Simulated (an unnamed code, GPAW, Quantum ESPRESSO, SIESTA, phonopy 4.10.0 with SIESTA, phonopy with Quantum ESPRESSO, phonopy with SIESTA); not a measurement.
## ZrC: heat capacity C_V against temperature, fitted and tested on a withheld row

The database entry behind the starting cell differs from later determinations by our own check (an axis about 0.7 % long against later determinations), so it need not match the best structure at ambient conditions.

System: ZrC, 1 Zr and 1 C in the cell, space group Fm-3m. Cell as run: a = 3.289, b = 3.289, c = 3.289 Å, angles 60.0, 60.0, 60.0°, 2 atoms.

Method: DFT PBEsol, numerical atomic orbitals (DZP), PseudoDojo norm-conserving pseudopotentials converted to PSML (phonopy 4.10.0 with SIESTA 5.4.2). Settings shared by all rows: grid guard on, DZP basis, cutoff 800 Ry, orbital energy shift 0.02 Ry, smearing width 0.1 eV, 7×7×7 k-mesh, own relaxed cell on, 2×2×2 supercell, displacement 0.03 Å, n displaced cells 2. These are harmonic frequencies at zero temperature: anharmonic shifts and linewidths and thermal expansion are left out. The q mesh stands for a supercell only 6.6 Å across, so branches between the solved wavevectors are rough.

Harmonic thermodynamic functions per atom, summed by phonopy over a mesh off the zone centre; melting is ignored.

Results; the value marked ? is withheld:

```tsv
temperature (K)	heat capacity C_V (J/mol-atom/K)
0	0.00
50	1.15
100	5.96
200	13.97
300	18.54
400	20.91
500	22.21
600	22.99
700	23.48
800	?
900	24.04
1000	24.20
```

**Question.** Fit the rows given and predict the heat capacity C_V at temperature = 800 K.

**Law.** At high temperature the harmonic heat capacity approaches 3R as C_V = 3R (1 − Θ²/20T²), a straight line in 1/T², with Θ the second-moment Debye temperature. Only rows above 0.85 × 3R are used. In symbols, C_V = c0 + c1 (10⁴/T²), with heat capacity C_V in J/mol-atom/K.

**Fit.** Least squares on 5 rows: the means are 0.0221064 for 10⁴/T² and 23.384 for the value; the sums about the means are Sxx = 5.9706e-4 and Sxy = -0.0396864. So c1 = Sxy/Sxx = -66.4694 and c0 = 23.384 − c1 × 0.0221064 = 24.8534.

```tsv
temperature (K)	10⁴/T²	computed	fit	computed − fit
500	0.04	22.21	22.195	0.015
600	0.027778	22.99	23.007	-0.017
700	0.020408	23.48	23.497	-0.017
900	0.012346	24.04	24.033	0.007
1000	0.01	24.20	24.189	0.011
```

The intercept, 24.85, stands against 3R = 24.94 J/(mol K). From the slope, Θ = √(−20 × 10⁴ c1 / c0) = 731 K. The 1/T⁴ term that the line leaves out flattens the slope, so this Θ is somewhat low.

**Prediction.** At temperature = 800 K, 10⁴/T² = 0.015625, so the law predicts 23.815 J/mol-atom/K. The computed value is 23.81 J/mol-atom/K, within one unit of its last digit of the prediction. The row lies between fitted rows, so this is an interpolation. The miss is of the size of the rounding of the printed values.

The run (SIESTA, forces on displaced supercells, PBEsol, ZrC, 2 atoms in the unit cell, k-mesh 7×7×7, basis DZP, supercell 2×2×2) took 3 min on 4 threads of Arm Neoverse V2, shared host.

[Host names and launcher messages were left out of these logs when they were recorded.]

[Logs are printed without paths, hosts, clocks, repeated set-up lines and the standing remarks that a program may print on its own settings, such as how far it seeks lower states.]

[Hosts, paths, dates, database ids (printed as entryN), source tags and the programs' standing remarks are cut or masked in the printed files.]

[This study's Quantum ESPRESSO runs used version 7.5.]
